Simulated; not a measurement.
# From LDA to G0W0: Na2CaMgP2O8 (P-3m1)

Wanted: the gap of Na2CaMgP2O8 (P-3m1) with a many-body correction, and the time that it takes.

Method: LDA, then G0W0 on it, plane waves, PAW.

This is a report of a sequence of runs, with most program output left out.

In doubt: masses and optical values from hybrid runs of this build are listed as unsure (in some of the runs), which bears on the screening that GW takes from such a start.

## 1. The structure

The structure is trigonal, space group P-3m1 (No. 164). Conventional cell: a = 5.309 Å, b = 5.309 Å, c = 7.237 Å, α = 90.00°, β = 90.00°, γ = 120.00°. Nearest to Na lie 1 O at 1.90 Å. Nearest to Ca lie 6 O at 2.12 Å. Nearest to Mg lie 6 O at 2.77 Å. Nearest to P lie 4 O at 1.51 to 1.59 Å. Nearest to O lie 1 P at 1.59 Å and 1 Na at 1.90 Å. Nearest to O lie 1 P at 1.51 Å and 1 Ca at 2.12 Å. Farther neighbours and most contacts between anions are not listed.

Structure file:

```cif
data_structure
_symmetry_space_group_name_H-M 'P-3m1'
_symmetry_Int_Tables_number 164
_cell_length_a 5.3090
_cell_length_b 5.3090
_cell_length_c 7.2370
_cell_angle_alpha 90.000
_cell_angle_beta 90.000
_cell_angle_gamma 120.000
_cell_volume 176.65
loop_
_atom_site_label
_atom_site_type_symbol
_atom_site_symmetry_multiplicity
_atom_site_Wyckoff_symbol
_atom_site_fract_x
_atom_site_fract_y
_atom_site_fract_z
_atom_site_occupancy
Na1 Na 2 d 0.33333 0.66667 0.76600 1
Ca1 Ca 1 b 0.00000 0.00000 0.50000 1
Mg1 Mg 1 a 0.00000 0.00000 0.00000 1
P1 P 2 d 0.33333 0.66667 0.24900 1
O1 O 2 d 0.33333 0.66667 0.02900 1
O2 O 6 i 0.17600 0.82400 0.31000 1
```

The start is a cell from the Crystallography Open Database. The default PAW set here is soft_2. Its files were made with PBE.

## 2. Relaxation

The structure is relaxed first.

This step: DFT, LDA, plane waves, PAW.

input.yaml reads:

```yaml
crystal:
  lattice:
    - [5.309, 0.0, 0.0]
    - [-2.6545, 4.5977288687, 0.0]
    - [0.0, 0.0, 7.237]
  atoms:
    - { symbol: Na, position: [0.3333333333, 0.6666666667, 0.766] }
    - { symbol: Na, position: [0.6666666667, 0.3333333333, 0.234] }
    - { symbol: Ca, position: [0.0, 0.0, 0.5] }
    - { symbol: Mg, position: [0.0, 0.0, 0.0] }
    - { symbol: P, position: [0.3333333333, 0.6666666667, 0.249] }
    - { symbol: P, position: [0.6666666667, 0.3333333333, 0.751] }
    - { symbol: O, position: [0.3333333333, 0.6666666667, 0.029] }
    - { symbol: O, position: [0.6666666667, 0.3333333333, 0.971] }
    - { symbol: O, position: [0.176, 0.824, 0.31] }
    - { symbol: O, position: [0.176, 0.352, 0.31] }
    - { symbol: O, position: [0.648, 0.824, 0.31] }
    - { symbol: O, position: [0.824, 0.176, 0.69] }
    - { symbol: O, position: [0.352, 0.176, 0.69] }
    - { symbol: O, position: [0.824, 0.648, 0.69] }
kpoints:
  mp_grid: { grid: [6, 6, 4] }
hamiltonian:
  xc: lda
scf:
  occupations: { method: fermi_dirac, width: 0.02 }
relax:
  f_tol: 0.02
  max_steps: 60
output:
  write_density: true
  write_potential: true
  elf: true
  volumetric_format: npy
```

Run with:

```
> dft run input.yaml --threads 3 --pin off --max-ram 92160MiB --backend cuda --events-out ev --progress --plain --runs-dir out --devices 1 --max-vram 13GiB  # rebuilt from the run's record
```

It took 19 s on 1 × NVIDIA H100 80GB HBM3 (shared by 6 runs) with 3 threads of AMD EPYC 7R13 (Zen 3), shared host; peak memory 1.1 GiB; 15 s of CPU time.

Relaxation path:

```tsv
step	energy less that of the first step (eV)	largest force component (eV/Å)
1	0.0000	3.8007
2	-1.3801	3.8256
3	-2.0846	1.1045
4	-2.1423	0.5688
5	-2.1512	0.2398
6	-2.1536	0.0194
7	-2.1536	0.0198
```

Forces are held to the 12 operations that the run works with; a distortion that breaks them can't arise in this run.

The atoms that moved most (Å):

```tsv
atom	dx	dy	dz	length
Na1	0.000	0.000	-0.447	0.447
Na2	0.000	0.000	0.447	0.447
P5	0.000	0.000	-0.376	0.376
P6	0.000	0.000	0.376	0.376
O8	0.000	0.000	0.287	0.287
O7	0.000	0.000	-0.287	0.287
O10	0.000	-0.015	-0.277	0.278
O9	-0.013	0.007	-0.277	0.278
```

## 3. The LDA band structure

Levels along a band path and on the mesh show where this functional puts the band edges.

input.yaml reads:

```yaml
crystal:
  lattice:
    - [5.309, 0.0, 0.0]
    - [-2.6545, 4.5977288687, 0.0]
    - [0.0, 0.0, 7.237]
  atoms:
    - { symbol: Na, position: [0.3333333333, 0.6666666667, 0.7042996018] }
    - { symbol: Na, position: [0.6666666667, 0.3333333333, 0.2957003982] }
    - { symbol: Ca, position: [0.0, 0.0, 0.5] }
    - { symbol: Mg, position: [0.0, 0.0, 0.0] }
    - { symbol: P, position: [0.3333333333, 0.6666666667, 0.1970762484] }
    - { symbol: P, position: [0.6666666667, 0.3333333333, 0.8029237516] }
    - { symbol: O, position: [0.3333333333, 0.6666666667, -0.0106699007] }
    - { symbol: O, position: [0.6666666667, 0.3333333333, 1.0106699007] }
    - { symbol: O, position: [0.174395379, 0.825604621, 0.271664958] }
    - { symbol: O, position: [0.174395379, 0.3487907579, 0.271664958] }
    - { symbol: O, position: [0.6512092421, 0.825604621, 0.271664958] }
    - { symbol: O, position: [0.825604621, 0.174395379, 0.728335042] }
    - { symbol: O, position: [0.3487907579, 0.174395379, 0.728335042] }
    - { symbol: O, position: [0.825604621, 0.6512092421, 0.728335042] }
kpoints:
  mp_grid: { grid: [6, 6, 4] }
  band_path:
    path:
      - [[0.0, 0.0, 0.0], [0.5, 0.0, 0.0], [0.33333333, 0.33333333, 0.0], [0.0, 0.0, 0.0], [0.0, 0.0, 0.5], [0.5, 0.0, 0.5], [0.33333333, 0.33333333, 0.5], [0.0, 0.0, 0.5]]
      - [[0.5, 0.0, 0.5], [0.5, 0.0, 0.0]]
      - [[0.33333333, 0.33333333, 0.5], [0.33333333, 0.33333333, 0.0]]
    npoints: 10
hamiltonian:
  xc: lda
scf:
  occupations: { method: fermi_dirac, width: 0.02 }
  n_extra_bands: 8
output:
  eigenvalues: true
  forces: true
  stress: true
  write_density: true
  write_potential: true
  elf: true
  volumetric_format: npy
```

It took 13 s on 1 × NVIDIA H100 80GB HBM3 (shared by 6 runs) with 3 threads; peak memory 1 GiB; 11 s of CPU time.

This step gave:

```yaml
pressure: -5.641 GPa
filled_bands: 48
gap: 3.028 eV
valence_top_at: k = (0.150, 0.000, 0.000)
conduction_bottom_at: Γ
least_direct_gap: 3.068 eV
```

Over mesh and path the gap is 3.028 eV, from k = (0.150, 0.000, 0.000) to k = Γ. The least direct gap found is 3.068 eV, at k = Γ. The pressure in this cell is -6 GPa; the cell is kept.

Electronic bands along the path, in eV, zero at the top of the highest nominally filled band:

```tsv
point	band 45	band 46	band 47	band 48	band 49	band 50	band 51	band 52
Γ	-0.10	-0.04	-0.04	-0.04	3.03	5.36	6.29	6.29
halfway	-0.39	-0.28	-0.25	-0.02	3.72	5.69	5.98	6.60
M	-0.62	-0.38	-0.23	-0.07	4.73	5.52	5.86	6.91
halfway	-0.53	-0.32	-0.29	-0.12	4.83	5.59	5.84	6.89
K	-0.57	-0.28	-0.28	-0.17	5.00	5.71	5.71	6.85
halfway	-0.44	-0.33	-0.26	-0.05	3.90	5.76	5.95	6.65
Γ	-0.10	-0.04	-0.04	-0.04	3.03	5.36	6.29	6.29
halfway	-0.10	-0.06	-0.06	-0.05	3.38	5.00	6.22	6.22
A	-0.09	-0.08	-0.08	-0.05	4.06	4.32	6.14	6.14
halfway	-0.41	-0.25	-0.17	-0.06	4.60	4.72	5.91	6.51
L	-0.52	-0.37	-0.22	-0.08	5.22	5.38	5.82	6.62
halfway	-0.46	-0.37	-0.31	-0.16	5.26	5.51	5.79	6.60
H	-0.37	-0.36	-0.36	-0.29	5.32	5.73	5.73	6.47
halfway	-0.46	-0.34	-0.16	-0.11	4.74	4.85	5.87	6.60
A	-0.09	-0.08	-0.08	-0.05	4.06	4.32	6.14	6.14
jump to L	-0.52	-0.37	-0.22	-0.08	5.22	5.38	5.82	6.62
halfway	-0.57	-0.38	-0.23	-0.07	4.89	5.56	5.80	6.77
M	-0.62	-0.38	-0.23	-0.07	4.73	5.52	5.86	6.91
jump to H	-0.37	-0.36	-0.36	-0.29	5.32	5.73	5.73	6.47
halfway	-0.49	-0.32	-0.32	-0.21	5.14	5.72	5.72	6.68
K	-0.57	-0.28	-0.28	-0.17	5.00	5.71	5.71	6.85
```

Electrostatic potential energy in the ac plane at fractional y = 0.333, with atoms of Na and P and O within 0.2 Å of it. With pseudopotentials it is smooth inside the atoms' cores, unlike the true potential.

Ten even steps from '0' (-54 eV) to '9' (11 eV), each cell a mean:
```
999999997325999
999999998546899
999999985102799
999999973000589
999999874001689
999999887435889
999999999888999
999999999999999
999999999999999
999999999999999
999999999999999
999999998888999
987799997436899
952379985002799
941269996103899
964489998657999
998899999999999
999999999889999
999999998436999
999999996203899
```
Columns run along a (5.3 Å; values clipped at the 3rd and 97th percentile), rows up along c (7.2 Å). Atoms in or near the plane, at fractional coordinates: Na at (0.67, 0.30), P at (0.67, 0.80), O at (0.67, 0.01), O at (0.17, 0.27).

ELF in the ac plane at fractional y = 0.333, with atoms of Na and P and O within 0.2 Å of it. It is the smooth field of the valence electrons, not physical close to the nuclei.

Ten even steps from '_' (0.00) to '@' (0.84), each cell a mean:
```
____________..++%%%%##%%##--__
____________..--**@@@@%%++..__
..______..::::--==----==----::
++::____--******==____..******
%%--__..**%%%%%%##..__==%%%%%%
%%==__..**@@@@%%##--::++##%%@@
##--__..++%%%%**==--::--++##%%
++..____--****==::......--++**
..________::::::..______..::::
______________________________
__........____________________
==**####++--____..--==::____..
%%@@@@@@@@**..__==##****::__--
@@@@##%%@@##....**++--**==__==
@@@@++##@@##..__++**==**--__==
%%@@%%@@@@**..__::==++--____--
==##%%%%**::____..........__..
..::----::____--##%%%%%%++..__
____________..**@@@@%%@@%%==__
____________::##@@**==%%@@++__
```
Columns run along a (5.3 Å), rows up along c (7.2 Å). Atoms in or near the plane, at fractional coordinates: Na at (0.67, 0.30), P at (0.67, 0.80), O at (0.67, 0.01), O at (0.17, 0.27).

## 4. G0W0 on the 6×6×2 mesh

G0W0 replaces the xc potential by a self-energy built once from the orbitals of the start. Levels are corrected in the window of bands that the input names, at points of the mesh.

This step: G0W0 on LDA, plane waves, PAW.

input.yaml, the sections that differ from step 3:

```yaml
kpoints:
  mp_grid: { grid: [6, 6, 2] }
scf:
  occupations: { method: fixed }
gw:
  n_empty_bands: 811
  ecut_chi: 160.0
  qp_bands: [v4, c4]
  qp_kpoints: band_edges
  screening: { model: contour_deformation }
# crystal, hamiltonian: as in step 3
# output: removed
```

The job ended after 2.1 min (1 × NVIDIA H100 80GB HBM3 (shared by 6 runs) with 3 threads; peak memory 3.5 GiB; 3.2 min of CPU time).

Numbers from this step:

| Item | Value |
| --- | --- |
| bands summed | 859 |
| RPA ε∞ on this mesh (eigenvalues) | 2.688, 2.688, 2.757 |
| plane waves in the screening matrix | 807 |
| q-points in the mesh | 72 |
| G0W0 gap over the corrected points | 5.586 eV |
| k of the valence top | 0, 0.1667, 0 |
| k of the conduction bottom | 0, 0, 0 |
| starting gap on the mesh | 3.029 eV |
| Z at the valence top | 0.7730 |
| Z at the conduction bottom | 0.8542 |
| least direct G0W0 gap over the corrected points | 5.614 eV |

Over all 14 irreducible mesh points the G0W0 gap is 5.586 eV, from k = (0.000, 0.167, 0.000) to k = Γ. The LDA gap of this run on the mesh is 3.029 eV. The two states that bound the G0W0 gap lie that far apart at the start, so the correction of the gap is 5.586 − 3.029 = +2.557 eV. The start of this run differs from the step before in mesh (6×6×4 and 6×6×2).

Labels follow the order of the start: v1 is the top filled band, c1 the lowest empty one; levels that stay degenerate share a row, the window can cut a multiplet, doubted levels are not marked in this list, bands outside the window were not corrected, and the list may be a part of the corrected levels. The levels before and after the correction (eV, zero at the valence-band top of each column):

```tsv
	conduction bottom	valence top
Kohn-Sham	3.03	0.00
G0W0	5.59	0.00
```

```tsv
	level	occupation	energy (eV)
Kohn-Sham	Γ v3	2	-0.041
Kohn-Sham	Γ v2-v1	2	-0.039
Kohn-Sham	Γ c1	0	3.029
Kohn-Sham	Γ c2	0	5.356
Kohn-Sham	Γ c3	0	6.294
Kohn-Sham	(0 0.167 0) v3	2	-0.217
Kohn-Sham	(0 0.167 0) v2	2	-0.160
Kohn-Sham	(0 0.167 0) v1	2	0.000
Kohn-Sham	(0 0.167 0) c1	0	3.365
Kohn-Sham	(0 0.167 0) c2	0	5.531
Kohn-Sham	(0 0.167 0) c3	0	6.121
G0W0	Γ v3	2	-0.029
G0W0	Γ v2-v1	2	-0.049
G0W0	Γ c1	0	5.586
G0W0	Γ c2	0	8.354
G0W0	Γ c3	0	9.890
G0W0	(0 0.167 0) v3	2	-0.225
G0W0	(0 0.167 0) v2	2	-0.181
G0W0	(0 0.167 0) v1	2	0.000
G0W0	(0 0.167 0) c1	0	5.950
G0W0	(0 0.167 0) c2	0	8.512
G0W0	(0 0.167 0) c3	0	9.554
```

The parts of the quasiparticle energy for the two states that bound the G0W0 gap, in eV on the run's own scale (QP = start + Σx + Σc − Vxc, with Σc at the quasiparticle energy):

```tsv
edge	k	band	start	Σx	Σc	Vxc	Z	QP
valence top	(0.000, 0.167, 0.000)	48	4.393	−26.231	4.153	−20.762	0.773	3.076
conduction bottom	Γ	49	7.421	−6.116	−3.408	−10.764	0.854	8.662
```

## 5. Side by side

Each gap is the least one over the points named; times are wall times on shared hosts, not benchmarks. A G0W0 time includes the run's own self-consistent start. Rows marked * are further runs, not shown as steps, whose inputs differ from the G0W0 step on the same start in the columns given; solver thresholds can differ too.

```tsv
level	mesh	files, cutoff	bands summed, screening	points	gap (eV)	valence top	conduction bottom	least direct gap (eV)	time
LDA	6×6×4	soft_2 PAW, 420 eV	-	mesh and path	3.028	(0.150, 0.000, 0.000)	Γ	3.068	13 s
G0W0@LDA*	6×6×2	soft_2 PAW, 420 eV	181, 48 eV	all 14 irreducible mesh points	5.294	(0.000, 0.167, 0.000)	Γ	5.312	32 s
G0W0@LDA*	6×6×2	soft_2 PAW, 420 eV	425, 96 eV	all 14 irreducible mesh points	5.354	(0.000, 0.167, 0.000)	Γ	5.375	56 s
G0W0@LDA	6×6×2	soft_2 PAW, 420 eV	859, 160 eV	all 14 irreducible mesh points	5.586	(0.000, 0.167, 0.000)	Γ	5.614	2.1 min
G0W0@LDA*	3×3×2	soft_2 PAW, 420 eV	425, 96 eV	all 6 irreducible mesh points	5.382	Γ	Γ	5.382	13 s
G0W0@LDA*	6×6×2	soft_2 PAW, 420 eV	425, 96 eV, plasmon pole	all 14 irreducible mesh points	5.363	(0.000, 0.167, 0.000)	Γ	5.374	83 s
```

## 6. Outcome

```yaml
lda_gap_over_mesh_and_path: 3.028 eV, from k = (0.150, 0.000, 0.000) to k = Γ
g0w0_lda_gap_over_all_14_irreducible_mesh_points: 5.586 eV, from k = (0.000, 0.167, 0.000) to k = Γ
gw_settings: 6×6×2 mesh, 811 empty bands, screening to 160 eV
known_limits: finite bands, screening cutoff and k mesh; no spin-orbit coupling in G0W0
```

**Reading.** Over all 14 irreducible mesh points the G0W0 gap is 5.586 eV, from k = (0.000, 0.167, 0.000) to k = Γ. The LDA gap of this run on the mesh is 3.029 eV. The two states that bound the G0W0 gap lie that far apart at the start, so the correction of the gap is 5.586 − 3.029 = +2.557 eV. The valence state moves by 3.076 − 4.393 = −1.317 eV and the conduction state by 8.662 − 7.421 = +1.241 eV, on the run's own scale; with 181 bands the edge states move by −0.883 and +1.382 eV, so the split between the edges depends on the bands and cutoff. Over mesh and path, LDA puts the valence top at k = (0.150, 0.000, 0.000), where no G0W0 correction was computed. The G0W0 gap over the whole zone is therefore not known from this run; at its settings it can only be equal to or under the 5.586 eV found, and no correction is carried over from another point. For the start itself the gap is 3.028 eV over mesh and path and 3.029 eV on the mesh of the G0W0 run, in runs that differ in mesh (6×6×4 and 6×6×2). From 181 bands and 48 eV to 859 bands and 160 eV the gap moves by 5.586 − 5.294 = +0.292 eV (rung by rung 5.294, 5.354, 5.586 eV); bands and screening cutoff rise together, so their parts are not told apart. A line in one over the bands through the two highest rungs gives 5.586 + (5.586 − 5.354) × 425 / (859 − 425) = 5.813 eV, and through the pair below 5.354 + (5.354 − 5.294) × 181 / (425 − 181) = 5.399 eV. The two differ by 0.414 eV, not under the 0.030 eV asked, so the law does not hold well over these rungs and the limit is not known. With the 3×3×2 mesh in place of the 6×6×2 mesh and all else as in the G0W0@LDA row with 425 bands, the gap differs by 5.382 − 5.354 = +0.028 eV, and that of the start by 3.064 − 3.029 = +0.035 eV; an edge lies at another k point, so this need not be the shift of one pair of states. With the plasmon pole model in place of the contour deformation model and all else as in the G0W0@LDA row with 425 bands, the gap differs by 5.363 − 5.354 = +0.009 eV. G0W0 on other starts in this series, not shown as steps and not all at these settings: 5.708 eV on r2SCAN (6×6×2, soft_2 PAW, 425 bands, 96 eV) and 6.133 eV on HSE06 (6×6×2, soft_2 PAW, 425 bands, 96 eV). The G0W0 runs are scalar-relativistic. G0W0@LDA runs of this series with other atomic data on the same mesh, not shown as steps, give 5.353 eV (hard PAW, 930 eV, 425 bands, screening to 96 eV; the table's row with the same empty bands and screening cutoff has 5.354 eV); where bands and cutoffs differ too, the part of the files is not isolated.

[Paths, hosts, dates, memory and timing lines, banners, echoed tables and standing remarks are left out of the program output.]

[Logs are printed without paths, hosts, clocks, repeated set-up lines and the standing remarks that a program may print on its own settings, such as how far it seeks lower states.]

[Runs of the session that timed out or met a known fault of the program may be left out.]

[Cells called generated may have been cut or substituted from an entry of the Crystallography Open Database or the Materials Project.]

[Hosts, paths, dates, database ids (printed as entryN), source tags and the programs' standing remarks are cut or masked in the printed files.]

[Where an RPA ε∞ is given, it is that of the G0W0 mesh and is not shown converged in it. Names of k-points follow the symmetry that the program found, which can be lower than the space group named. Band edges on a path are those of the sampled points; other points can move an edge, and change direct to indirect where valleys lie close.]

[Hybrid gaps are those of their k-mesh and are not shown converged in it.]
